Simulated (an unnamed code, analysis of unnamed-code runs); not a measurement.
Some values are withheld and marked by numbers in brackets.

**Spin states of V_Mg in MgS (Fm-3m)**

The cell holds 53 atoms: 26 Mg and 27 S. Its edges and angles: a = 10.992 Å, b = 10.992 Å, c = 10.992 Å, α = 60.0°, β = 60.0°, γ = 60.0°. It derives from MgS (space group Fm-3m). Nearest the centre at fractional (0.667, 0.667, 0.333): S34 at 2.69 Å, S46 at 2.69 Å, S50 at 2.70 Å, S28 at 2.70 Å, S32 at 2.70 Å, S44 at 2.70 Å, Mg52 at 3.60 Å, Mg39 at 3.60 Å.

* method: plane-wave PAW DFT, PBEsol; single point of a defect supercell from a chosen pattern of moments, total moment held (and 1 further level or step)
* program: the unnamed code and analysis of the unnamed code runs 0.2.0
* settings of one run: cutoff 420 eV, 1×1×1 k-mesh, smearing width 0.01 eV, host energy dense -1399.96 eV/atom, host miss at planned k 0.124089 eV/atom, planned k 1x1x1 Gamma-centred, pattern (1, 1, 1, -1), neighbours (33, 45, 49, 27), cell from the host's, relaxed in a run of its own
* cost: 8 runs, 2.5 min in all on 4 threads of Arm Neoverse V2, shared host (the runs of this entry)
* notes: One k-point samples the zone, so gaps and level spacings can miss the band edges. Limits: sampling at the zone centre alone can move energies of charged and open-shell states by tenths of an eV or more in cells of this size; PBEsol makes the gap too small and tends to spread out bound carriers.
* lowest total moment (PBEsol): 2 μB
* next total moment (PBEsol): [1]

Q: Give the missing entries.

[1] next total moment (PBEsol) (Mg26S27 (V_Mg)): 0 μB, 0.025 eV higher. Under PBEsol the 8 starts end in 3 distinct energies; a total of 2 μB lies lowest, 0.025 eV under 0 μB. A zero total with opposed moments is a broken-symmetry state, not a pure singlet.

[Hosts, paths, dates, database ids (printed as entryN), source tags and the programs' standing remarks are cut or masked in the printed files.]
